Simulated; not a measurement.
# O_Cl (−1) in a 64-atom cell of KCl (Fm-3m)

Aim: the structure, spin and electronic states of O_Cl in KCl (Fm-3m) with charge −1. The model is a cell of 64 host atoms with 1 Cl taken out and 1 O put in.

Main program and level: unnamed code; plane-wave PAW DFT, PBE; relaxation and single points of a defect supercell at fixed charge in a uniform background.

## 1. The structure

The cell holds 64 atoms: 32 K, 31 Cl and 1 O. Cell: a = 12.757 Å, b = 12.757 Å, c = 12.757 Å, α = 90.0°, β = 90.0°, γ = 90.0°. It derives from KCl (space group Fm-3m). Nearest the centre at fractional (0.250, 0.500, 0.500): O31 at 0.00 Å, K28 at 3.19 Å, K27 at 3.19 Å, K12 at 3.19 Å, K19 at 3.19 Å, K25 at 3.19 Å, K57 at 3.19 Å, Cl32 at 4.51 Å. The cell carries charge −1.

Structure file:

```xyz
64
Lattice="12.7571 0.0000 0.0000 0.0000 12.7571 0.0000 0.0000 0.0000 12.7571" Properties=species:S:1:pos:R:3 pbc="T T T"
K     0.0000    0.0000    0.0000
K     0.0000    3.1893    3.1893
K     3.1893    0.0000    3.1893
K     3.1893    3.1893    0.0000
Cl    0.0000    0.0000    3.1893
Cl    0.0000    3.1893    0.0000
Cl    3.1893    0.0000    0.0000
Cl    3.1893    3.1893    3.1893
K     0.0000    0.0000    6.3786
K     0.0000    3.1893    9.5679
K     3.1893    0.0000    9.5679
K     3.1893    3.1893    6.3786
Cl    0.0000    0.0000    9.5679
Cl    0.0000    3.1893    6.3786
Cl    3.1893    0.0000    6.3786
Cl    3.1893    3.1893    9.5679
K     0.0000    6.3786    0.0000
K     0.0000    9.5679    3.1893
K     3.1893    6.3786    3.1893
K     3.1893    9.5679    0.0000
Cl    0.0000    6.3786    3.1893
Cl    0.0000    9.5679    0.0000
Cl    3.1893    6.3786    0.0000
Cl    3.1893    9.5679    3.1893
K     0.0000    6.3786    6.3786
K     0.0000    9.5679    9.5679
K     3.1893    6.3786    9.5679
K     3.1893    9.5679    6.3786
Cl    0.0000    6.3786    9.5679
Cl    0.0000    9.5679    6.3786
O     3.1893    6.3786    6.3786
Cl    3.1893    9.5679    9.5679
K     6.3786    0.0000    0.0000
K     6.3786    3.1893    3.1893
K     9.5679    0.0000    3.1893
K     9.5679    3.1893    0.0000
Cl    6.3786    0.0000    3.1893
Cl    6.3786    3.1893    0.0000
Cl    9.5679    0.0000    0.0000
Cl    9.5679    3.1893    3.1893
K     6.3786    0.0000    6.3786
K     6.3786    3.1893    9.5679
K     9.5679    0.0000    9.5679
K     9.5679    3.1893    6.3786
Cl    6.3786    0.0000    9.5679
Cl    6.3786    3.1893    6.3786
Cl    9.5679    0.0000    6.3786
Cl    9.5679    3.1893    9.5679
K     6.3786    6.3786    0.0000
K     6.3786    9.5679    3.1893
K     9.5679    6.3786    3.1893
K     9.5679    9.5679    0.0000
Cl    6.3786    6.3786    3.1893
Cl    6.3786    9.5679    0.0000
Cl    9.5679    6.3786    0.0000
Cl    9.5679    9.5679    3.1893
K     6.3786    6.3786    6.3786
K     6.3786    9.5679    9.5679
K     9.5679    6.3786    9.5679
K     9.5679    9.5679    6.3786
Cl    6.3786    6.3786    9.5679
Cl    6.3786    9.5679    6.3786
Cl    9.5679    6.3786    6.3786
Cl    9.5679    9.5679    9.5679
```

The host's dielectric constants go in as inputs: 2.28 for the electrons alone, 5.57 with the ions, from a response run on this crystal (DFPT, PBE) at that run's own cell.

The cell's shortest repeat is 12.8 Å.

## 2. Relaxation, PBE

Each atom starts 0.03 Å or so off its site in a random direction: a symmetric start keeps its symmetry, and would miss off-centre moves and Jahn–Teller distortions. Forces are taken at the zone centre alone. The cell holds 1 electron more than the neutral one, with a uniform background that keeps it neutral on the whole.

The input, qm1.relax_smeared/input.yaml:

```yaml
crystal:
  lattice:
    - [6.37857113, 0.0, 0.0]
    - [0.0, 6.37857113, 0.0]
    - [0.0, 0.0, 6.37857113]
  atoms:
    - { symbol: K, position: [0.0, 0.0, 0.0] }
    - { symbol: K, position: [0.0, 0.5, 0.5] }
    - { symbol: K, position: [0.5, 0.0, 0.5] }
    - { symbol: K, position: [0.5, 0.5, 0.0] }
    - { symbol: Cl, position: [0.0, 0.0, 0.5] }
    - { symbol: Cl, position: [0.0, 0.5, 0.0] }
    - { symbol: Cl, position: [0.5, 0.0, 0.0] }
    - { symbol: Cl, position: [0.5, 0.5, 0.5] }
  supercell: [2, 2, 2]
  defects: [{ substitution: { at: 30, symbol: O } }]
total_charge: -1
basis:
  ecutwfc: 420
  xc_grid: 2
hamiltonian:
  xc: pbe
  pseudopotentials: { kind: paw, paw: { folder: soft_1 } }
kpoints:
  mp_grid: { grid: [1, 1, 1] }
scf:
  occupations: { method: fermi_dirac, width: 0.01 }
  max_iter: 80
output:
  forces: true
  charged_corrections: { epsilon: 2.28, static_epsilon: 5.57 }
relax:
  f_tol: 0.008
  max_steps: 80
  random_displacement: { amplitude: 0.03, seed: 5 }
checkpoint:
  write: "../qm1.relax_smeared.run"
  compress: false
  write_wavefunctions: true
  write_every: 100000
```

Launch:

```
> dft run input.yaml --threads 4 --pin off --max-ram 7536MiB --backend cpu --events-out ev --progress --plain --runs-dir out
```

Numbers of over 12 decimals in the logs are rounded to 6 here.

The program printed:

```text
[... repeated set-up lines and file paths are left out, and long positions are rounded to six places ...]
Engine: dft, aarch64-unknown-linux-gnu
Pseudopotentials: kind: paw
Pseudopotential: K, paw, valence charge 9, recommended cutoff 420 eV (normal), soft_1/K.paw
Pseudopotential: Cl, paw, valence charge 7, recommended cutoff 420 eV (normal), soft_1/Cl.paw
Pseudopotential: O, paw, valence charge 6, recommended cutoff 420 eV (normal), soft_1/O.paw
Functional definition: PBE
  parameter kappa = 0.804
  parameter beta = 0.066725
  exchange = pbe_x(kappa = kappa, mu = beta*pi^2/3)
  correlation = pbe_c(beta = beta)
Crystal: 64 atoms, lattice volume = 2076.157 Å³
Basis set: ecut = 420 eV, 40651 PW (Γ), exchange–correlation on 180×180×180 points (8 copies of the dense FFT grid, shifted against one another)
Bands: 320, of which v1, the nominal top of the filled ones, is band 256 counted from 1 (255 counted from 0)
Symmetry: 1 space group operations
k-points: 1
Non-local potential: K, projectors of the file, l = 0: 3, l = 1: 2, l = 2: 2
Non-local potential: Cl, projectors of the file, l = 0: 2, l = 1: 2, l = 2: 1
Non-local potential: O, projectors of the file, l = 0: 2, l = 1: 2, l = 2: 1
PAW form: soft (Blöchl's): semilocal exchange-correlation on the pseudo side does not see the compensation charge
PAW one-centre angular grid: K, 110 points (default); XC on 64 Gauss nodes
PAW one-centre angular grid: Cl, 110 points (default); XC on 64 Gauss nodes
PAW one-centre angular grid: O, 110 points (default); XC on 64 Gauss nodes
Initial density: superposition of atomic densities (chi_scale 0.1, normalization cell, long waves kept (reshape's long-wave potential 0.03 eV rms))
Initial wavefunctions: pseudopotential atomic-orbital guess
Functional: x = pbe(κ = 0.804, μ = 0.219515), c = pbe(β = 0.066725)
SCF iter   1: F=—  HF=-83383.170709 eV  |F-HF|=—  |Δ(HF+E_count)|=         —  Δρ=4.45e-2  dr2=6.50e1  ethr=3.10e-3  ⟨swp⟩=7.0  Hψ=1327  notcnv=0  defer=9
preconditioner: auto → Resta (q_TF=auto, 2.161 Å⁻¹)  ε∞=2.5  [insulator: Δε(μ)=1.416 eV  Ē_g=14.062 eV  σ=0.010 eV  W_gap=1.00  n_scr=364 (ndim 8)  ℏωp=17.2 eV  f_vac=0.000  D(μ)=0.00/eV (n_scr^D=0)  ε∞_Penn≈2.5]
SCF iter   2: F=—  HF=-83360.540584 eV  |F-HF|=—  |Δ(HF+E_count)|=    2.26e1  Δρ=1.44e-2  dr2=9.77e0  ethr=3.10e-3  ⟨swp⟩=3.0  Hψ=641  notcnv=0  defer=55
SCF iter   3: F=—  HF=-83357.072494 eV  |F-HF|=—  |Δ(HF+E_count)|=    3.47e0  Δρ=5.03e-3  dr2=8.53e-1  ethr=1.91e-3  ⟨swp⟩=3.0  Hψ=568  notcnv=0  defer=58
SCF iter   4: F=—  HF=-83357.086906 eV  |F-HF|=—  |Δ(HF+E_count)|=   1.44e-2  Δρ=2.77e-3  dr2=1.71e-1  ethr=1.67e-4  ⟨swp⟩=4.0  Hψ=501  notcnv=0  defer=55
SCF iter   5: F=—  HF=-83357.098858 eV  |F-HF|=—  |Δ(HF+E_count)|=   1.20e-2  Δρ=6.07e-4  dr2=1.07e-2  ethr=3.33e-5  ⟨swp⟩=3.0  Hψ=374  notcnv=0  defer=55
SCF iter   6: F=—  HF=-83357.105509 eV  |F-HF|=—  |Δ(HF+E_count)|=   6.65e-3  Δρ=2.11e-4  dr2=1.12e-3  ethr=2.10e-6  ⟨swp⟩=6.0  Hψ=487  notcnv=0  defer=54
SCF iter   7: F=—  HF=-83357.106833 eV  |F-HF|=—  |Δ(HF+E_count)|=   1.32e-3  Δρ=5.72e-5  dr2=8.39e-5  ethr=2.19e-7  ⟨swp⟩=3.0  Hψ=586  notcnv=0  defer=54
SCF iter   8: F=—  HF=-83357.106891 eV  |F-HF|=—  |Δ(HF+E_count)|=   5.86e-5  Δρ=1.00e-5  dr2=2.56e-6  ethr=1.64e-8  ⟨swp⟩=2.0  Hψ=380  notcnv=0  defer=54
SCF iter   9: F=-83357.106894 eV  HF=-83357.106894 eV  |F-HF|=1.27e-8  |Δ(HF+E_count)|=   2.17e-6  Δρ=3.17e-6  dr2=2.68e-7  ethr=3.13e-10  ⟨swp⟩=5.0  Hψ=908  notcnv=0
SCF 1 converged in 9 iterations: F = -83357.106894 eV  dr2 = 2.68e-7
  greatest PAW one-centre occupation: 0.987 electrons in one spin orbital (limit 2), on the K atom at site 49 (counted from 0), in its partial waves of l = 0
relax step   1: F+E_penalty+E_count = -83357.10689361 eV  Δ(F+E_penalty+E_count) = +0.000e0 eV  max|allowed force component| = 8.726e-1 eV/Å  Δτ_max = 0.0000 Å  (9 SCF iters, dr2 threshold 1.60e-6 eV, accepted)
[... the SCF cycles and remarks between the steps are left out from here to the last step ...]
relax step   2: F+E_penalty+E_count = -83358.06170970 eV  Δ(F+E_penalty+E_count) = -9.548e-1 eV  max|allowed force component| = 5.552e-1 eV/Å  Δτ_max = 0.1971 Å  (6 SCF iters, dr2 threshold 4.76e-5 eV, accepted)
relax step   3: F+E_penalty+E_count = -83358.53320188 eV  Δ(F+E_penalty+E_count) = -4.715e-1 eV  max|allowed force component| = 2.099e-1 eV/Å  Δτ_max = 0.1953 Å  (6 SCF iters, dr2 threshold 1.93e-5 eV, accepted)
relax step   4: F+E_penalty+E_count = -83358.59445323 eV  Δ(F+E_penalty+E_count) = -6.125e-2 eV  max|allowed force component| = 1.186e-1 eV/Å  Δτ_max = 0.1399 Å  (7 SCF iters, dr2 threshold 6.29e-6 eV, accepted)
relax step   5: F+E_penalty+E_count = -83358.60542455 eV  Δ(F+E_penalty+E_count) = -1.097e-2 eV  max|allowed force component| = 1.225e-2 eV/Å  Δτ_max = 0.0410 Å  (6 SCF iters, dr2 threshold 2.01e-6 eV, accepted)
SCF iter   1: F=—  HF=-83358.606030 eV  |F-HF|=—  |Δ(HF+E_count)|=         —  Δρ=2.41e-4  dr2=1.49e-3  ethr=7.21e-6  ⟨swp⟩=5.0  Hψ=734  notcnv=0  defer=57
SCF iter   2: F=—  HF=-83358.605607 eV  |F-HF|=—  |Δ(HF+E_count)|=   4.23e-4  Δρ=1.13e-4  dr2=2.52e-4  ethr=2.92e-7  ⟨swp⟩=2.0  Hψ=561  notcnv=0  defer=57
SCF iter   3: F=—  HF=-83358.605595 eV  |F-HF|=—  |Δ(HF+E_count)|=   1.25e-5  Δρ=1.02e-4  dr2=2.14e-4  ethr=4.92e-8  ⟨swp⟩=3.0  Hψ=459  notcnv=0  defer=57
SCF iter   4: F=—  HF=-83358.605586 eV  |F-HF|=—  |Δ(HF+E_count)|=   8.61e-6  Δρ=2.30e-5  dr2=8.26e-6  ethr=4.18e-8  ⟨swp⟩=3.0  Hψ=459  notcnv=0  defer=57
SCF iter   5: F=—  HF=-83358.606161 eV  |F-HF|=—  |Δ(HF+E_count)|=   5.75e-4  Δρ=8.35e-6  dr2=1.46e-6  ethr=1.61e-9  ⟨swp⟩=3.0  Hψ=520  notcnv=0  defer=57
SCF iter   6: F=—  HF=-83358.606162 eV  |F-HF|=—  |Δ(HF+E_count)|=   9.48e-7  Δρ=4.09e-6  dr2=2.94e-7  ethr=2.85e-10  ⟨swp⟩=2.0  Hψ=359  notcnv=0  defer=57
SCF iter   7: F=-83358.606162 eV  HF=-83358.606162 eV  |F-HF|=1.67e-8  |Δ(HF+E_count)|=   5.47e-7  Δρ=8.52e-7  dr2=2.78e-8  ethr=1.25e-11  ⟨swp⟩=5.0  Hψ=1046  notcnv=0
SCF 6 converged in 7 iterations: F = -83358.606162 eV  dr2 = 2.78e-8
relax step   6: F+E_penalty+E_count = -83358.60616248 eV  Δ(F+E_penalty+E_count) = -7.379e-4 eV  max|allowed force component| = 1.222e-3 eV/Å  Δτ_max = 0.0151 Å  (7 SCF iters, accepted)
NSCF: frozen V_eff on 1 k-points
the band table was solved once a step of the walk had ended and its energy, with any forces and stress, was formed, with the checks that follow a solve (1459 applications of the Hamiltonian). They found nothing against the state; [...]
SCF converged after 7 iterations
Free energy (F): -83358.606162 eV
Harris-Foulkes:  -83358.606162 eV  (|F-HF|=1.67e-8)
Internal energy: -83358.606162 eV  (E = F + TS)
E sigma→0 (E₀):  -83358.606162 eV
Fermi energy:    4.544188 eV
--- Per-component energies (eV) ---
  E_band       = -4376.840492
  E_kinetic    = 13084.939489
  E_local      = -27635.425985  (includes V_loc(G=0)·N_el)
  E_nonlocal   = 1424.592806
  E_hartree    = 9430.338640
  E_xc         = -7771.547968
  E_vxc        = -9038.760982  (∫ρ·V_xc dr)
  E_paw        = -45623.481811  (= ΣΔE_a)
  E_vpaw       = -1072.867117  (= ΣTr[D̂ρ^β])
  E_aug_tail   = 0.003994  (compensation charges beyond the density's cutoff)
  E_ewald      = -26268.025326
  E_smearing   = -0.000000  (= −TS)
  E_closure    = -0.000000  (closes the sum)
  E_deformation_potential = -9.464985  (in the stress; not in F)
  Σ components = -83358.606162   (vs F -83358.606162, Δ=0.00e0)
--- Forces (eV/Å), atoms counted from 1 ---
  atom   1  K      0.00041330    -0.00009203     0.00013979
  atom   2  K      0.00027366     0.00037467    -0.00011267
  [... 9 atoms left out ...]
  atom  12  K      0.00030264    -0.00097725     0.00003073
  [... 1 atom left out ...]
  atom  14  Cl    -0.00030448     0.00025925     0.00006019
  [... 4 atoms left out ...]
  atom  19  K      0.00004637    -0.00016893    -0.00046910
  [... 4 atoms left out ...]
  atom  24  Cl    -0.00001864    -0.00024841     0.00026573
  atom  25  K     -0.00025291     0.00011069     0.00019724
  [... 1 atom left out ...]
  atom  27  K      0.00029530    -0.00013006     0.00043820
  atom  28  K      0.00015157     0.00047563    -0.00001496
  [... 1 atom left out ...]
  atom  30  Cl     0.00033587    -0.00053926     0.00007915
  atom  31  O      0.00089350    -0.00019721     0.00065134
  [... 25 atoms left out ...]
  atom  57  K      0.00025756    -0.00006042     0.00033945
  [... 7 atoms left out ...]
  max |Σ_I F_I| component: 1.85e-5 eV/Å
--- Charged-cell corrections in eV (Makov–Payne, q = -1.000 e, ε = 5.570) ---
  F (periodic)     = -83358.606162  (uncorrected; the corrections below are reported, never added to it)
  E_corr1          = +0.287487  (monopole, q²α_M/2εL)
  F Makov-Payne    = -83358.318676  (F + E_corr1; no measured alignment; for a localised charge, not one spread in a band: unchecked)
  no potential alignment in this run, which stands beside a crystal: run the host's input off dft write-host-input, and read the two finished runs by dft place-levels (neither reads a slab, a wire or a sheet, whose cell leaves a vacuum)
--- Band table (eV) ---
  k-point 0: bands = ["-26.8955", "-26.8927", "-26.8926", "-26.8922", [... 312 left out ...] "8.9277", "8.9277", "8.9277", "8.9874"]
--- Relaxed structure (6 steps of the walk, 6 accepted, 0 SCFs on fresh bases) ---
  F+E_penalty+E_count = -83358.60616248 eV   max|allowed force component| = 1.222e-3 eV/Å
  atoms:
    - { symbol: K, position: [0.001342, 1.2017671893330605e-6, -0.000227] }
    - { symbol: K, position: [0.001215, 0.251090, 0.250921] }
    [... 9 atoms left out ...]
    - { symbol: K, position: [0.250051, 0.287787, 0.499755] }
    [... 1 atom left out ...]
    - { symbol: Cl, position: [-0.000728, 0.249203, 0.499789] }
    [... 4 atoms left out ...]
    - { symbol: K, position: [0.250065, 0.500039, 0.287504] }
    [... 4 atoms left out ...]
    - { symbol: Cl, position: [0.250099, 0.750830, 0.248913] }
    - { symbol: K, position: [0.037757, 0.500028, 0.499754] }
    [... 1 atom left out ...]
    - { symbol: K, position: [0.250045, 0.500048, 0.712066] }
    - { symbol: K, position: [0.250053, 0.712313, 0.499750] }
    [... 1 atom left out ...]
    - { symbol: Cl, position: [-0.000753, 0.750863, 0.499780] }
    - { symbol: O, position: [0.250012, 0.500064, 0.499713] }
    [... 25 atoms left out ...]
    - { symbol: K, position: [0.462340, 0.500042, 0.499746] }
    [... 7 atoms left out ...]
```

Elapsed: 74 s, on 4 threads of Arm Neoverse V2, shared host; peak memory 2.2 GiB.

The steps of the relaxation:

```tsv
step	energy less that of the first step (eV)	largest force component (eV/Å)
1	0.0000	0.8726
2	-0.9548	0.5552
3	-1.4263	0.2099
4	-1.4876	0.1186
5	-1.4985	0.0122
6	-1.4993	0.0012
```

The atoms that moved most (Å, from the sites as typed, ahead of the random displacement, the mean shift of all atoms taken out):

```tsv
atom	dx	dy	dz	length
K12	0.000	0.482	0.000	0.482
K57	-0.482	0.000	0.000	0.482
K19	0.000	0.000	0.481	0.481
K28	0.000	-0.481	0.000	0.481
K27	-0.001	0.000	-0.481	0.481
K25	0.481	0.000	0.000	0.481
K11	0.000	0.000	-0.061	0.061
K17	0.061	0.000	0.000	0.061
```

The largest force component ends at 0.0012 eV/Å, within the tolerance of 0.008 eV/Å. The energy fell by 1.50 eV, counted from the randomly displaced start.

Neighbours of O31 at the end:

```tsv
atom	distance (Å)
K19	2.707
K28	2.708
K25	2.708
K12	2.708
K57	2.709
K27	2.709
Cl21	4.524
Cl30	4.524
Cl24	4.524
Cl14	4.525
Cl32	4.525
Cl8	4.525
Cl53	4.525
Cl29	4.525
Cl16	4.525
Cl62	4.525
```

(Continued in part 2 of 2.)

[Logs are printed without paths, hosts, clocks, repeated set-up lines and the standing remarks that a program may print on its own settings, such as how far it seeks lower states.]

[Hosts, paths, dates, database ids (printed as entryN), source tags and the programs' standing remarks are cut or masked in the printed files.]

[A defect's name tells the site on which it was built; relaxed atoms can leave that site.]

[For some hosts the program warned that the k-mesh of the response run may be too coarse for force constants and the static dielectric constant; such warnings are not shown here.]
